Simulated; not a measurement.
# Angle-resolved view of the (100) face of CsCl-type TiFe (8-atom slab), part 5 of 5

Aim: the bands that angle-resolved photoemission would see on the (100) face of CsCl-type TiFe (8-atom slab), and the vacuum level.

DFT, PBEsol, plane-wave PAW, default files, scalar-relativistic.

So far, work function, upper face (eV): step 3 (relaxing the atoms) 4.28; step 4 (layer-resolved bands, DOS and potential) 4.27; step 6 (a slab without images along the normal) 4.27.

## 7. Constant-energy maps

Analysers record intensity over the zone at fixed energy, so the same weights are taken on a square grid of wave vectors.

input.yaml

```yaml
crystal:
  lattice:
    - [2.976, 0.0, 0.0]
    - [0.0, 2.976, 0.0]
    - [0.0, 0.0, 23.416]
  atoms:
    - { symbol: Fe, position: [1.0, 1.0, 0.7035955358], spin: 3.0 }
    - { symbol: Ti, position: [0.5, 0.5, 0.6523234518], spin: 1.0 }
    - { symbol: Fe, position: [1.0, 1.0, 0.5866868785], spin: 3.0 }
    - { symbol: Ti, position: [0.5, 0.5, 0.5282401419], spin: 1.0 }
    - { symbol: Fe, position: [1.0, 1.0, 0.4646358181], spin: 3.0 }
    - { symbol: Ti, position: [0.5, 0.5, 0.40468056], spin: 1.0 }
    - { symbol: Fe, position: [1.0, 1.0, 0.341134267], spin: 3.0 }
    - { symbol: Ti, position: [0.5, 0.5, 0.277587974], spin: 1.0 }
magnetization:
  spin_polarized: true
kpoints:
  mp_grid: { grid: [12, 12, 1] }
scf:
  occupations: { method: fermi_dirac, width: 0.05 }
  n_extra_bands: 8
hamiltonian:
  xc: pbesol
  pseudopotentials: { kind: paw }
output:
  forces: true
  write_potential: true
  volumetric_format: []
  eigenstates:
    kpoints:
      - [0.3799986, 0.3799986, 0.0]
      - [0.4419987, 0.3799986, 0.0]
      - [-0.4960012, 0.3799986, 0.0]
      - [-0.434001, 0.3799986, 0.0]
      - [-0.3720009, 0.3799986, 0.0]
      - [-0.3100007, 0.3799986, 0.0]
      # [... 58 more points ...]
      - [0.0, -0.0620001, 0.0]
      - [0.0, 0.0, 0.0]
    e_range: [-3.0, 1.5]
    unfold:
      supercell_matrix: [[1, 0, 0], [0, 1, 0], [0, 0, 1]]
      layers:
        axis: 3
        edges: [0.106765, 0.372907, 0.406501, 0.574682, 0.619505, 0.874418]
efield:
  axis: 3
  dipole_correction: true
```

Command:

```console
> dft run input.yaml --threads 4 --pin off --max-ram 14336MiB --backend cpu --events-out ev --progress --plain --runs-dir out
```

Numbers of over 12 decimals in the logs are rounded to 6 here.

The log of the run:

```text
[...]
Crystal: 8 atoms, lattice volume = 207.386 Å³
Basis set: ecut = 420 eV, 3923 PW (Γ), exchange–correlation on 40×40×320 points (8 copies of the dense FFT grid, shifted against one another)
Bands: 64, of which v1, the nominal top of the filled ones, is band 56 counted from 1 (55 counted from 0)
Symmetry: 8 space group operations
k-points: 28 of 144
[...]
Starting moments: Σ|m| = 16 μB on 8 of 8 sites
[...]
SCF iter   1: F=—  HF=-27691.682623 eV  |F-HF|=—  |Δ(HF+E_count)|=         —  Δρ=1.07e-1 (↑1.07e-1 ↓8.12e-2)  dr2=7.39e1  dr2_m=1.47e1  M=4.312 μB ∫|m|=6.948 μB  β_m=0.41  ethr=3.10e-3  p=0.000 e·Å  D=6.07e-8 V/Å  ΔV_dip=-0.00 eV  dr2_dipole=9.85e0  V_vac-E_F(+/−)=7.94/7.94 eV  ⟨swp⟩=5.5  Hψ=16063  notcnv=0
[...]
SCF iter  59: F=-27690.898362 eV  HF=-27690.898362 eV  |F-HF|=6.11e-8  |Δ(HF+E_count)|=   3.94e-9  Δρ=1.58e-6 (↑1.58e-6 ↓1.19e-6)  dr2=4.39e-8  dr2_m=5.82e-10  M=0.268 μB ∫|m|=3.279 μB  ethr=9.59e-12  p=-0.019 e·Å  D=-1.69e-2 V/Å  ΔV_dip=0.40 eV  dr2_dipole=1.84e-8  V_vac-E_F(+/−)=4.27/3.87 eV  ⟨swp⟩=7.9  Hψ=24422  notcnv=0
[...]
SCF 1 converged in 59 iterations: F = -27690.898362 eV  dr2 = 4.39e-8
[...]
SCF iter   4: F=—  HF=-27690.898433 eV  |F-HF|=—  |Δ(HF+E_count)|=   1.46e-2  Δρ=5.36e-4 (↑1.59e-4 ↓5.36e-4)  dr2=1.05e-2  dr2_m=1.02e-4  M=0.271 μB ∫|m|=3.337 μB  ethr=8.93e-7  p=-0.020 e·Å  D=-1.77e-2 V/Å  ΔV_dip=0.42 eV  dr2_dipole=6.70e-3  V_vac-E_F(+/−)=4.27/3.85 eV  ⟨swp⟩=1.1  Hψ=9692  notcnv=0
[...]
SCF converged after 59 iterations
[...]
Magnetization: 0.2681 μB (56.1341 up, 55.8659 down)
Absolute magnetization: 3.2923 μB (∫|ρ↑−ρ↓|, with the PAW one-centre terms)
[...]
Per-site moments (μB) at R_I (Å): [(1.542252, 0.999383), (-0.322671, 0.999383), (0.021247, 1.035476), (-0.045259, 1.035476), (0.032269, 1.043491), (-0.020744, 1.043491), (0.056733, 1.063133), (-0.526066, 1.063133)]
Free energy (F): -27690.898362 eV
[...]
Internal energy: -27690.834619 eV  (E = F + TS)
E sigma→0 (E₀):  -27690.866490 eV
Entropy (-TS):   -0.063743 eV (-7.968 meV/atom)
Fermi energy:    6.672362 eV
Dipole field:    D = -0.017126 V/Å  (p = -0.019628 e·Å, saw-weighted, corrected)
Work function:   Φ+ = 4.2672 eV   Φ− = 3.8657 eV
[...]
--- Forces (eV/Å), atoms counted from 1 ---
  atom   1  Fe    -0.00000000     0.00000000    -0.02294602
  atom   2  Ti     0.00000000     0.00000000     0.01732312
  atom   3  Fe     0.00000000    -0.00000000     0.00372634
  atom   4  Ti     0.00000000    -0.00000000     0.00611432
  atom   5  Fe     0.00000000    -0.00000000     0.00493973
  atom   6  Ti    -0.00000000     0.00000000    -0.29498412
  atom   7  Fe    -0.00000000    -0.00000000    -0.77927875
  atom   8  Ti     0.00000000    -0.00000000     1.06515546
  max |Σ_I F_I| component: 5.01e-5 eV/Å
--- Band table (eV; the first three rows and the last of 56) ---
  k-point 0 ↑: bands = [... 52 lower, 5.8776, 5.8776, 5.9361, 5.9786, 6.2273, 6.3722, 6.9565, 7.0789, ... 4 higher]
  k-point 1 ↑: bands = [... 52 lower, 5.8572, 5.9256, 6.0089, 6.0788, 6.1172, 6.5529, 6.9333, 7.1918, ... 4 higher]
  k-point 2 ↑: bands = [... 52 lower, 5.7578, 5.8194, 5.9826, 6.0558, 6.4603, 6.7809, 7.0124, 7.4624, ... 4 higher]
  k-point 27 ↓: bands = [... 52 lower, 6.6417, 6.6654, 6.6654, 6.7855, 6.8563, 7.0174, 7.1234, 7.1524, ... 4 higher]
```

It took 5.3 min on 4 threads of Arm Neoverse V1, shared host; peak memory 2.1 GiB.

Numbers from this step:

```
Fermi energy              : 6.672 eV
absolute magnetization    : 3.292 μB
site moments              : 1.542, -0.3227, 0.02125, -0.04526, 0.03227, -0.02074, 0.05673, -0.5261 μB
work function, lower face : 3.867 eV
```

A(k, E = +0.00 eV), top over kx and ky. Zero: Fermi level; centre [0, 0, 0]; axes [1, 0, 0], [0, 1, 0].

Ten even steps from '_' (0.4 eV⁻¹) to '@' (10.3 eV⁻¹):
```
..______..____++..______..++____..______..
______________..::______::..______________
____==____..__==..______..==__..____==____
______________..--......--..______________
..______--__..++..______..++..__--______..
____..____..--++::::::::::++--..____..____
________..--++++++======++++++--..________
++..==..++++++**@@==::==@@**++++++..==..++
..::..--..::++@@##**##**##@@++::..--..::..
______..__::====**==**==**====::__..______
______..__::==::##**--**##::==::__..______
______..__::====**==**==**====::__..______
..::..--..::++@@##**##**##@@++::..--..::..
++..==..++++++**@@==::==@@**++++++..==..++
________..--++++++======++++++--..________
____..____..--++::::::::::++--..____..____
..______--__..++..______..++..__--______..
______________..--......--..______________
____==____..__==..______..==__..____==____
______________..::______::..______________
..______..____++..______..++____..______..
```
Columns: kx (Å⁻¹) from -1.31 to 1.31; rows upwards: ky (Å⁻¹) from -1.31 to 1.31.

A(k, E = -0.50 eV), top over kx and ky. Zero: Fermi level; centre [0, 0, 0]; axes [1, 0, 0], [0, 1, 0].

Ten even steps from '_' (0.44 eV⁻¹) to '@' (8.55 eV⁻¹):
```
__::::--______++..::--::..++______--::::__
::++++++::==::..::--@@--::..::==::++++++::
::++%%++::--__--..::**::..--__--::++%%++::
--++++==--**##__::--%%--::__##**--==++++--
__::::--______::--::--::--::______--::::__
__==--**__________--++--__________**--==__
__::__##________--______--________##__::__
++..--__::____..__________..____::__--..++
..::..::--__--______..______--__--::..::..
::--::--::--______==..==______--::--::--::
--@@**%%--++____..........____++--%%**@@--
::--::--::--______==..==______--::--::--::
..::..::--__--______..______--__--::..::..
++..--__::____..__________..____::__--..++
__::__##________--______--________##__::__
__==--**__________--++--__________**--==__
__::::--______::--::--::--::______--::::__
--++++==--**##__::--%%--::__##**--==++++--
::++%%++::--__--..::**::..--__--::++%%++::
::++++++::==::..::--@@--::..::==::++++++::
__::::--______++..::--::..++______--::::__
```
Columns: kx (Å⁻¹) from -1.31 to 1.31; rows upwards: ky (Å⁻¹) from -1.31 to 1.31.

Levels are drawn here with a half width of 0.05 eV, so heights of A(k,E) don't compare between steps with other widths.

In the map at +0.00 eV the intensity peaks 0.47 Å⁻¹ from the map's centre (the map runs past the first zone), and 34 % of the points pass 30 % of that peak; the grid step of 0.13 Å⁻¹ is coarse against sharp contours.

## 8. Results

```
work function                                                                 : 4.27 eV (other face 3.87 eV)
Fe 3d centre of the filled part above −10 eV, from the plotted curve, layer 1 : -1.54 eV
Fe 3d centre of the filled part above −10 eV, from the plotted curve, layer 3 : -1.78 eV
Fe 3d centre of the filled part above −10 eV, from the plotted curve, middle  : -1.85 eV
Ti 3d centre of the filled part above −10 eV, from the plotted curve, middle  : -2.20 eV
```

In words: The Fermi level of the (100) face of CsCl-type TiFe (8-atom slab) lies 4.27 eV (other face 3.87 eV) below the vacuum. Only the strongest levels a point were stored, too few to count surface states. At 21.2 eV the valence spectrum has its highest listed peak within 8.55 eV at 1.5 eV (Fe 3d). At 1486.7 eV the valence spectrum has its highest listed peak within 8.55 eV at 1.4 eV (Fe 3d). The shell named is the one with most of the intensity, cross sections included, not always the one with most states there. In the main run, from 1486.7 eV towards hard X-rays the Fe 4s share grows by 36 points, as its cross section falls more slowly with photon energy than those of the shells it gains on. With Coulomb interaction cut along the normal, the work function stays within 0.02 eV. The state is magnetic, reached from one typed start. Small or evenly spaced maxima in the DOS and spectra can be ripples of the k-mesh or the slab's few quantum-well levels. The slab's own atoms span 10.0 Å, so bulk bands appear as a few quantum-well levels, and states of the two faces can mix. The program warns of density or levels in the vacuum in some of these runs, so vacuum levels and energy differences can be a little off.

[Logs are printed without paths, hosts, clocks, repeated set-up lines and the standing remarks that a program may print on its own settings, such as how far it seeks lower states.]

[Hosts, paths, dates, database ids (printed as entryN), source tags and the programs' standing remarks are cut or masked in the printed files.]

[Maps of the electrostatic potential energy from the program leave out the sawtooth potential of an applied field or a dipole correction, so their vacuum need not be flat; work functions include it.]
